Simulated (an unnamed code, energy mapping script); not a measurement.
# EuZn2As2: J from the energies of magnetic orders

Aim: the exchange couplings of EuZn2As2 from the energies of a few collinear orders, and the ordering temperature that they give.

Program: the unnamed code. Level of theory: PBEsol with U on Eu f by linear response, ortho-atomic projectors; plane waves, U on orthogonalised atomic orbitals unless named otherwise, collinear spin, no spin–orbit coupling. Results are calculated unless marked as measured.

This is a report of a sequence of runs, with most program output left out.

### Step 1. Starting point

Symmetry: P-3m1, No. 164, trigonal system. The conventional cell has a = 4.207 Å, b = 4.207 Å, c = 7.088 Å, α = 90.00°, β = 90.00°, γ = 120.00°. Nearest to Eu lie 6 As at 3.08 Å. Nearest to Zn lie 4 As at 2.53 to 2.59 Å. As has 4 Zn at 2.53 to 2.59 Å and 3 Eu at 3.08 Å nearest. Farther neighbours are not listed.

Structure file:

```cif
data_structure
_symmetry_space_group_name_H-M 'P-3m1'
_symmetry_Int_Tables_number 164
_cell_length_a 4.2070
_cell_length_b 4.2070
_cell_length_c 7.0876
_cell_angle_alpha 90.000
_cell_angle_beta 90.000
_cell_angle_gamma 120.000
_cell_volume 108.64
loop_
_atom_site_label
_atom_site_type_symbol
_atom_site_symmetry_multiplicity
_atom_site_Wyckoff_symbol
_atom_site_fract_x
_atom_site_fract_y
_atom_site_fract_z
_atom_site_occupancy
Eu1 Eu 1 a 0.00000 0.00000 0.00000 1
Zn1 Zn 2 d 0.66667 0.33333 0.36751 1
As1 As 2 d 0.66667 0.33333 0.73305 1
```

The cell comes from a database of computed structures, and need not be the one that the compound takes in experiment.

With a computed U no number in the result is fitted to experiment, though U carries the errors of its own one-shot run.

### Step 2. Computing U

A small shift of the shell's potential moves charge, once with all else frozen (χ₀) and once with the crystal screening it (χ); U is the difference of their inverses, taken as matrices. The response is summed over a mesh of wavevectors, so that a shifted site feels less of its own images.

input.yaml reads:

```yaml
crystal:
  lattice:
    - [-4.207007071, 0.0, 0.0]
    - [0.0, 0.0, -7.087597453]
    - [1.0e-09, -7.286749994, 0.0]
  atoms:
    - { symbol: Eu, position: [0.5, 0.0, 0.5], spin: 7.0 }
    - { symbol: Eu, position: [0.0, 0.0, 0.0], spin: -7.0 }
    - { symbol: Zn, position: [0.0, 0.63249327, 0.333333334] }
    - { symbol: Zn, position: [0.499999999, 0.63249327, 0.833333334] }
    - { symbol: Zn, position: [0.500000001, 0.36750673, 0.166666666] }
    - { symbol: Zn, position: [0.0, 0.36750673, 0.666666666] }
    - { symbol: As, position: [0.0, 0.26694687, 0.333333334] }
    - { symbol: As, position: [0.499999999, 0.26694687, 0.833333334] }
    - { symbol: As, position: [0.500000001, 0.73305313, 0.166666666] }
    - { symbol: As, position: [0.0, 0.73305313, 0.666666666] }
magnetization:
  spin_polarized: true
kpoints:
  mp_grid: { grid: [8, 4, 4] }
hamiltonian:
  xc: pbesol
  hubbard:
    sites: [{ species: Eu, l: f, u_eff: linear-response }]
    projectors: ortho-atomic
    lr: { qmesh: [2, 1, 1], qmesh_shift: [0.5, 0.5, 0.5] }
scf:
  occupations: { method: fermi_dirac, width: 0.1 }
output:
  eigenvalues: true
```

The run is started by

```sh
$ dft run input.yaml --threads 8 --pin off --max-ram 61440MiB --backend cuda --events-out ev --progress --plain --runs-dir out --max-vram 78GiB
```

The job ended after 29 s (1 × NVIDIA GB200 with 8 threads of Arm Neoverse V2, shared host; peak memory 7.8 GiB; 2.8 min of CPU time).

The response of each shell:

```csv
site,electrons,χ₀ (1/eV),χ (1/eV),U (eV)
Eu1,6.821,-1.006,-0.1201,7.33
Eu2,6.821,-1.006,-0.1201,7.33
```

For Eu1 the on-site elements alone give 1/χ₀ − 1/χ = 7.33 eV, the inverses of the full matrices 7.33 eV, and the program reports 7.33 eV. The state, moments and gap printed next belong to the closing SCF at this U.

The mean over each element's sites is typed into the runs below, where the first set of runs used U = 6 eV on Eu f, ortho-atomic projectors.

### Step 3. Order 1: parallel, cell A of 10 atoms

Each cell gets its own parallel run on the same mesh, so that most of the mesh error cancels in the differences.

input.yaml reads:

```yaml
crystal:
  lattice:
    - [-4.207007071, 0.0, 0.0]
    - [0.0, 0.0, -7.087597453]
    - [1.0e-09, -7.286749994, 0.0]
  atoms:
    - { symbol: Eu, position: [0.5, 0.0, 0.5], spin: 7.0 }
    - { symbol: Eu, position: [0.0, 0.0, 0.0], spin: 7.0 }
    - { symbol: Zn, position: [0.0, 0.63249327, 0.333333334] }
    - { symbol: Zn, position: [0.499999999, 0.63249327, 0.833333334] }
    - { symbol: Zn, position: [0.500000001, 0.36750673, 0.166666666] }
    - { symbol: Zn, position: [0.0, 0.36750673, 0.666666666] }
    - { symbol: As, position: [0.0, 0.26694687, 0.333333334] }
    - { symbol: As, position: [0.499999999, 0.26694687, 0.833333334] }
    - { symbol: As, position: [0.500000001, 0.73305313, 0.166666666] }
    - { symbol: As, position: [0.0, 0.73305313, 0.666666666] }
magnetization:
  spin_polarized: true
kpoints:
  mp_grid: { grid: [10, 6, 6] }
hamiltonian:
  xc: pbesol
  hubbard:
    sites:
      - { species: Eu, l: f, u_eff: 7.33 }
      - { site: 0, l: f, u_eff: 7.33, starting_ns: [{ spin: up, occupation_matrix: eu1_major }, { spin: down, occupation_matrix: eu1_minor }] }
      - { site: 1, l: f, u_eff: 7.33, starting_ns: [{ spin: up, occupation_matrix: eu1_major }, { spin: down, occupation_matrix: eu1_minor }] }
    projectors: ortho-atomic
    occupation_matrices:
      eu1_major:
        matrix:
          - [0.995, 0.0, 0.0, 0.0, 0.0, 0.0, 0.001]
          - [0.0, 0.993, 0.0, 0.0, -0.002, 0.0, 0.0]
          - [0.0, 0.0, 0.993, -0.002, 0.0, 0.0, 0.0]
          - [0.0, 0.0, -0.002, 0.993, 0.0, 0.0, 0.0]
          - [0.0, -0.002, 0.0, 0.0, 0.993, 0.0, 0.0]
          - [0.0, 0.0, 0.0, 0.0, 0.0, 0.995, 0.0]
          - [0.001, 0.0, 0.0, 0.0, 0.0, 0.0, 0.993]
      eu1_minor:
        matrix:
          - [0.002, 0.0, 0.0, 0.0, 0.0, 0.0, -0.001]
          - [0.0, 0.001, 0.0, 0.0, 0.0, 0.0, 0.0]
          - [0.0, 0.0, 0.001, 0.0, 0.0, 0.0, 0.0]
          - [0.0, 0.0, 0.0, 0.002, 0.0, 0.0, 0.0]
          - [0.0, 0.0, 0.0, 0.0, 0.002, 0.0, 0.0]
          - [0.0, 0.0, 0.0, 0.0, 0.0, 0.001, 0.0]
          - [-0.001, 0.0, 0.0, 0.0, 0.0, 0.0, 0.002]
scf:
  occupations: { method: fermi_dirac, width: 0.1 }
output:
  eigenvalues: true
```

Elapsed: 6.6 s, on 1 × NVIDIA GB200 with 8 threads; peak memory 2.1 GiB; 30 s of CPU time.

Spin moment in the sphere by atom:

```csv
atom,spin moment in the sphere (μB)
Eu1,6.90
Eu2,6.90
Zn3,-0.01
Zn4,-0.01
Zn5,-0.01
Zn6,-0.01
As7,-0.03
As8,-0.03
As9,-0.03
As10,-0.03
```

The run ends ferromagnetic.

### Step 4. Order 2: compensated +−, cell A of 10 atoms

This order reverses 4 of the 6 neighbours at 4.21 Å, 0 of the 2 neighbours at 7.09 Å and 4 of the 6 neighbours at 7.29 Å, counted for an average magnetic atom.

Edit input.yaml of step 3 so:

```diff
@@ -7,3 +7,3 @@
     - { symbol: Eu, position: [0.5, 0.0, 0.5], spin: 7.0 }
-    - { symbol: Eu, position: [0.0, 0.0, 0.0], spin: 7.0 }
+    - { symbol: Eu, position: [0.0, 0.0, 0.0], spin: -7.0 }
     - { symbol: Zn, position: [0.0, 0.63249327, 0.333333334] }
@@ -26,3 +26,3 @@
       - { site: 0, l: f, u_eff: 7.33, starting_ns: [{ spin: up, occupation_matrix: eu1_major }, { spin: down, occupation_matrix: eu1_minor }] }
-      - { site: 1, l: f, u_eff: 7.33, starting_ns: [{ spin: up, occupation_matrix: eu1_major }, { spin: down, occupation_matrix: eu1_minor }] }
+      - { site: 1, l: f, u_eff: 7.33, starting_ns: [{ spin: up, occupation_matrix: eu1_minor }, { spin: down, occupation_matrix: eu1_major }] }
     projectors: ortho-atomic
```

Run time: 5.2 s. Hardware: 1 × NVIDIA GB200 with 8 threads; peak memory 2.1 GiB; 25 s of CPU time.

Spin moment in the sphere by atom:

```csv
atom,spin moment in the sphere (μB)
Eu1,6.90
Eu2,-6.90
Zn3,0.00
Zn4,0.00
Zn5,0.00
Zn6,0.00
As7,0.00
As8,0.00
As9,0.00
As10,0.00
```

The run ends antiferromagnetic, 2.76 meV a magnetic atom above the parallel order of its cell (energies taken at zero occupation width, not the printed F).

### Step 5. Run 3 (parallel; cell B, 10 atoms)

The parallel order again, as the reference for this cell.

This run holds the same structure in another cell (b 7.088 → 7.287 Å, c 7.287 → 8.242 Å, α 90.0 → 116.2°, β 90.0 → 104.8°).

input.yaml reads:

```yaml
crystal:
  lattice:
    - [-4.207007071, 0.0, 0.0]
    - [-1.0e-09, 7.286749994, 0.0]
    - [2.103503536, -3.643374997, -7.087597453]
  atoms:
    - { symbol: Eu, position: [0.0, 0.0, 0.0], spin: 7.0 }
    - { symbol: Eu, position: [0.5, 0.5, 0.0], spin: 7.0 }
    - { symbol: Zn, position: [0.316246634, 0.982913302, 0.63249327] }
    - { symbol: Zn, position: [0.816246635, 0.482913302, 0.63249327] }
    - { symbol: Zn, position: [0.683753366, 0.017086698, 0.36750673] }
    - { symbol: Zn, position: [0.183753365, 0.517086698, 0.36750673] }
    - { symbol: As, position: [0.133473434, 0.800140101, 0.26694687] }
    - { symbol: As, position: [0.633473435, 0.300140102, 0.26694687] }
    - { symbol: As, position: [0.866526565, 0.199859898, 0.73305313] }
    - { symbol: As, position: [0.366526565, 0.699859898, 0.73305313] }
magnetization:
  spin_polarized: true
kpoints:
  mp_grid: { grid: [11, 7, 11] }
hamiltonian:
  xc: pbesol
  hubbard:
    sites:
      - { species: Eu, l: f, u_eff: 7.33 }
      - { site: 0, l: f, u_eff: 7.33, starting_ns: [{ spin: up, occupation_matrix: eu1_major }, { spin: down, occupation_matrix: eu1_minor }] }
      - { site: 1, l: f, u_eff: 7.33, starting_ns: [{ spin: up, occupation_matrix: eu1_major }, { spin: down, occupation_matrix: eu1_minor }] }
    projectors: ortho-atomic
    occupation_matrices:
      eu1_major:
        matrix:
          - [0.995, 0.0, 0.0, 0.0, 0.0, 0.0, 0.001]
          - [0.0, 0.993, 0.0, 0.0, -0.002, 0.0, 0.0]
          - [0.0, 0.0, 0.993, -0.002, 0.0, 0.0, 0.0]
          - [0.0, 0.0, -0.002, 0.993, 0.0, 0.0, 0.0]
          - [0.0, -0.002, 0.0, 0.0, 0.993, 0.0, 0.0]
          - [0.0, 0.0, 0.0, 0.0, 0.0, 0.995, 0.0]
          - [0.001, 0.0, 0.0, 0.0, 0.0, 0.0, 0.993]
      eu1_minor:
        matrix:
          - [0.002, 0.0, 0.0, 0.0, 0.0, 0.0, -0.001]
          - [0.0, 0.001, 0.0, 0.0, 0.0, 0.0, 0.0]
          - [0.0, 0.0, 0.001, 0.0, 0.0, 0.0, 0.0]
          - [0.0, 0.0, 0.0, 0.002, 0.0, 0.0, 0.0]
          - [0.0, 0.0, 0.0, 0.0, 0.002, 0.0, 0.0]
          - [0.0, 0.0, 0.0, 0.0, 0.0, 0.001, 0.0]
          - [-0.001, 0.0, 0.0, 0.0, 0.0, 0.0, 0.002]
scf:
  occupations: { method: fermi_dirac, width: 0.1 }
output:
  eigenvalues: true
```

Elapsed: 20 s, on 1 × NVIDIA GB200 with 8 threads; peak memory 2.7 GiB.

The run ends ferromagnetic. For each magnetic atom its energy differs from the parallel run of the first cell by -0.29 meV, an error that one common reference would have brought in.

### Step 6. Compensated +− start in cell B (10 atoms)

This order reverses 4 of the 6 neighbours at 4.21 Å, 2 of the 2 neighbours at 7.09 Å and 4 of the 6 neighbours at 7.29 Å, counted for an average magnetic atom.

Edit input.yaml of step 5 so:

```diff
@@ -7,3 +7,3 @@
     - { symbol: Eu, position: [0.0, 0.0, 0.0], spin: 7.0 }
-    - { symbol: Eu, position: [0.5, 0.5, 0.0], spin: 7.0 }
+    - { symbol: Eu, position: [0.5, 0.5, 0.0], spin: -7.0 }
     - { symbol: Zn, position: [0.316246634, 0.982913302, 0.63249327] }
@@ -26,3 +26,3 @@
       - { site: 0, l: f, u_eff: 7.33, starting_ns: [{ spin: up, occupation_matrix: eu1_major }, { spin: down, occupation_matrix: eu1_minor }] }
-      - { site: 1, l: f, u_eff: 7.33, starting_ns: [{ spin: up, occupation_matrix: eu1_major }, { spin: down, occupation_matrix: eu1_minor }] }
+      - { site: 1, l: f, u_eff: 7.33, starting_ns: [{ spin: up, occupation_matrix: eu1_minor }, { spin: down, occupation_matrix: eu1_major }] }
     projectors: ortho-atomic
```

The job ended after 16 s (1 × NVIDIA GB200 with 8 threads; peak memory 2.8 GiB).

The run ends antiferromagnetic, 3.29 meV a magnetic atom above the parallel order of its cell (energies taken at zero occupation width, not the printed F).

### Step 7. Order 5: parallel, cell C of 15 atoms

input.yaml reads:

```yaml
crystal:
  lattice:
    - [0.0, 0.0, -7.087597453]
    - [-1.0e-09, 7.286749994, 0.0]
    - [6.310510607, -3.643374997, 0.0]
  atoms:
    - { symbol: Eu, position: [0.0, 0.0, 0.0], spin: 7.0 }
    - { symbol: Eu, position: [0.0, 0.333333333, 0.666666667], spin: 7.0 }
    - { symbol: Eu, position: [0.0, 0.666666667, 0.333333333], spin: 7.0 }
    - { symbol: Zn, position: [0.63249327, 0.333333333, 0.333333334] }
    - { symbol: Zn, position: [0.63249327, 0.666666667, 0.0] }
    - { symbol: Zn, position: [0.63249327, 0.0, 0.666666667] }
    - { symbol: Zn, position: [0.36750673, 0.333333333, 0.0] }
    - { symbol: Zn, position: [0.36750673, 0.666666667, 0.666666666] }
    - { symbol: Zn, position: [0.36750673, 0.0, 0.333333333] }
    - { symbol: As, position: [0.26694687, 0.333333333, 0.333333334] }
    - { symbol: As, position: [0.26694687, 0.666666667, 0.0] }
    - { symbol: As, position: [0.26694687, 0.0, 0.666666667] }
    - { symbol: As, position: [0.73305313, 0.333333333, 0.0] }
    - { symbol: As, position: [0.73305313, 0.666666667, 0.666666666] }
    - { symbol: As, position: [0.73305313, 0.0, 0.333333333] }
magnetization:
  spin_polarized: true
kpoints:
  mp_grid: { grid: [6, 7, 7] }
hamiltonian:
  xc: pbesol
  hubbard:
    sites:
      - { species: Eu, l: f, u_eff: 7.33 }
      - { site: 0, l: f, u_eff: 7.33, starting_ns: [{ spin: up, occupation_matrix: eu1_major }, { spin: down, occupation_matrix: eu1_minor }] }
      - { site: 1, l: f, u_eff: 7.33, starting_ns: [{ spin: up, occupation_matrix: eu1_major }, { spin: down, occupation_matrix: eu1_minor }] }
      - { site: 2, l: f, u_eff: 7.33, starting_ns: [{ spin: up, occupation_matrix: eu1_major }, { spin: down, occupation_matrix: eu1_minor }] }
    projectors: ortho-atomic
    occupation_matrices:
      eu1_major:
        matrix:
          - [0.995, 0.0, 0.0, 0.0, 0.0, 0.0, 0.001]
          - [0.0, 0.993, 0.0, 0.0, -0.002, 0.0, 0.0]
          - [0.0, 0.0, 0.993, -0.002, 0.0, 0.0, 0.0]
          - [0.0, 0.0, -0.002, 0.993, 0.0, 0.0, 0.0]
          - [0.0, -0.002, 0.0, 0.0, 0.993, 0.0, 0.0]
          - [0.0, 0.0, 0.0, 0.0, 0.0, 0.995, 0.0]
          - [0.001, 0.0, 0.0, 0.0, 0.0, 0.0, 0.993]
      eu1_minor:
        matrix:
          - [0.002, 0.0, 0.0, 0.0, 0.0, 0.0, -0.001]
          - [0.0, 0.001, 0.0, 0.0, 0.0, 0.0, 0.0]
          - [0.0, 0.0, 0.001, 0.0, 0.0, 0.0, 0.0]
          - [0.0, 0.0, 0.0, 0.002, 0.0, 0.0, 0.0]
          - [0.0, 0.0, 0.0, 0.0, 0.002, 0.0, 0.0]
          - [0.0, 0.0, 0.0, 0.0, 0.0, 0.001, 0.0]
          - [-0.001, 0.0, 0.0, 0.0, 0.0, 0.0, 0.002]
scf:
  occupations: { method: fermi_dirac, width: 0.1 }
output:
  eigenvalues: true
```

It took 6 s on 1 × NVIDIA GB200 with 8 threads; peak memory 1.8 GiB.

The run ends ferromagnetic. For each magnetic atom its energy differs from the parallel run of the first cell by -0.53 meV, an error that one common reference would have brought in.

### Step 8. Run 6 (uncompensated ++−; cell C, 15 atoms)

This order reverses 4 of the 6 neighbours at 4.21 Å, 0 of the 2 neighbours at 7.09 Å and 0 of the 6 neighbours at 7.29 Å, counted for an average magnetic atom.

Edit input.yaml of step 7 so:

```diff
@@ -8,3 +8,3 @@
     - { symbol: Eu, position: [0.0, 0.333333333, 0.666666667], spin: 7.0 }
-    - { symbol: Eu, position: [0.0, 0.666666667, 0.333333333], spin: 7.0 }
+    - { symbol: Eu, position: [0.0, 0.666666667, 0.333333333], spin: -7.0 }
     - { symbol: Zn, position: [0.63249327, 0.333333333, 0.333333334] }
@@ -32,3 +32,3 @@
       - { site: 1, l: f, u_eff: 7.33, starting_ns: [{ spin: up, occupation_matrix: eu1_major }, { spin: down, occupation_matrix: eu1_minor }] }
-      - { site: 2, l: f, u_eff: 7.33, starting_ns: [{ spin: up, occupation_matrix: eu1_major }, { spin: down, occupation_matrix: eu1_minor }] }
+      - { site: 2, l: f, u_eff: 7.33, starting_ns: [{ spin: up, occupation_matrix: eu1_minor }, { spin: down, occupation_matrix: eu1_major }] }
     projectors: ortho-atomic
```

Wall time 4.6 s (1 × NVIDIA GB200 with 8 threads); peak memory 1.8 GiB.

The run ends ferrimagnetic, 3.66 meV a magnetic atom above the parallel order of its cell (energies taken at zero occupation width, not the printed F).

### Step 9. Parallel start in cell D (10 atoms)

A new cell needs its own zero of energy.

input.yaml reads:

```yaml
crystal:
  lattice:
    - [4.207007071, 0.0, 0.0]
    - [-2.103503536, 3.643374997, 0.0]
    - [0.0, 0.0, 14.175194906]
  atoms:
    - { symbol: Eu, position: [0.0, 0.0, 0.0], spin: 7.0 }
    - { symbol: Eu, position: [0.0, 0.0, 0.5], spin: 7.0 }
    - { symbol: Zn, position: [0.666666667, 0.333333333, 0.183753365] }
    - { symbol: Zn, position: [0.666666667, 0.333333333, 0.683753365] }
    - { symbol: Zn, position: [0.333333333, 0.666666667, 0.316246635] }
    - { symbol: Zn, position: [0.333333333, 0.666666667, 0.816246635] }
    - { symbol: As, position: [0.666666667, 0.333333333, 0.366526565] }
    - { symbol: As, position: [0.666666667, 0.333333333, 0.866526565] }
    - { symbol: As, position: [0.333333333, 0.666666667, 0.133473435] }
    - { symbol: As, position: [0.333333333, 0.666666667, 0.633473435] }
magnetization:
  spin_polarized: true
kpoints:
  mp_grid: { grid: [12, 12, 3] }
hamiltonian:
  xc: pbesol
  hubbard:
    sites:
      - { species: Eu, l: f, u_eff: 7.33 }
      - { site: 0, l: f, u_eff: 7.33, starting_ns: [{ spin: up, occupation_matrix: eu1_major }, { spin: down, occupation_matrix: eu1_minor }] }
      - { site: 1, l: f, u_eff: 7.33, starting_ns: [{ spin: up, occupation_matrix: eu1_major }, { spin: down, occupation_matrix: eu1_minor }] }
    projectors: ortho-atomic
    occupation_matrices:
      eu1_major:
        matrix:
          - [0.995, 0.0, 0.0, 0.0, 0.0, 0.0, 0.001]
          - [0.0, 0.993, 0.0, 0.0, -0.002, 0.0, 0.0]
          - [0.0, 0.0, 0.993, -0.002, 0.0, 0.0, 0.0]
          - [0.0, 0.0, -0.002, 0.993, 0.0, 0.0, 0.0]
          - [0.0, -0.002, 0.0, 0.0, 0.993, 0.0, 0.0]
          - [0.0, 0.0, 0.0, 0.0, 0.0, 0.995, 0.0]
          - [0.001, 0.0, 0.0, 0.0, 0.0, 0.0, 0.993]
      eu1_minor:
        matrix:
          - [0.002, 0.0, 0.0, 0.0, 0.0, 0.0, -0.001]
          - [0.0, 0.001, 0.0, 0.0, 0.0, 0.0, 0.0]
          - [0.0, 0.0, 0.001, 0.0, 0.0, 0.0, 0.0]
          - [0.0, 0.0, 0.0, 0.002, 0.0, 0.0, 0.0]
          - [0.0, 0.0, 0.0, 0.0, 0.002, 0.0, 0.0]
          - [0.0, 0.0, 0.0, 0.0, 0.0, 0.001, 0.0]
          - [-0.001, 0.0, 0.0, 0.0, 0.0, 0.0, 0.002]
scf:
  occupations: { method: fermi_dirac, width: 0.1 }
output:
  eigenvalues: true
```

It took 3 s on 1 × NVIDIA GB200 with 8 threads; peak memory 1.5 GiB; 8.2 s of CPU time.

The run ends ferromagnetic. For each magnetic atom its energy differs from the parallel run of the first cell by -0.15 meV, an error that one common reference would have brought in.

### Step 10. Order 8: compensated +−, cell D of 10 atoms

This order reverses 0 of the 6 neighbours at 4.21 Å, 2 of the 2 neighbours at 7.09 Å and 0 of the 6 neighbours at 7.29 Å, counted for an average magnetic atom.

Edit input.yaml of step 9 so:

```diff
@@ -7,3 +7,3 @@
     - { symbol: Eu, position: [0.0, 0.0, 0.0], spin: 7.0 }
-    - { symbol: Eu, position: [0.0, 0.0, 0.5], spin: 7.0 }
+    - { symbol: Eu, position: [0.0, 0.0, 0.5], spin: -7.0 }
     - { symbol: Zn, position: [0.666666667, 0.333333333, 0.183753365] }
@@ -26,3 +26,3 @@
       - { site: 0, l: f, u_eff: 7.33, starting_ns: [{ spin: up, occupation_matrix: eu1_major }, { spin: down, occupation_matrix: eu1_minor }] }
-      - { site: 1, l: f, u_eff: 7.33, starting_ns: [{ spin: up, occupation_matrix: eu1_major }, { spin: down, occupation_matrix: eu1_minor }] }
+      - { site: 1, l: f, u_eff: 7.33, starting_ns: [{ spin: up, occupation_matrix: eu1_minor }, { spin: down, occupation_matrix: eu1_major }] }
     projectors: ortho-atomic
```

Wall time 2.7 s (1 × NVIDIA GB200 with 8 threads); peak memory 1.6 GiB; 7.3 s of CPU time.

The run ends antiferromagnetic, 0.97 meV a magnetic atom below the parallel order of its cell (energies taken at zero occupation width, not the printed F).

[end of part 1 of 2]

[Logs and program files are shortened in this print: banners, set-up blocks, solver, clock and traceback lines can be left out without a mark of their own.]

[Logs are printed without paths, hosts, clocks, repeated set-up lines and the standing remarks that a program may print on its own settings, such as how far it seeks lower states.]

[Hosts, paths, dates, database ids (printed as entryN), source tags and the programs' standing remarks are cut or masked in the printed files.]

[Where a cell is said to come from a database of computed structures, the database is the Materials Project.]
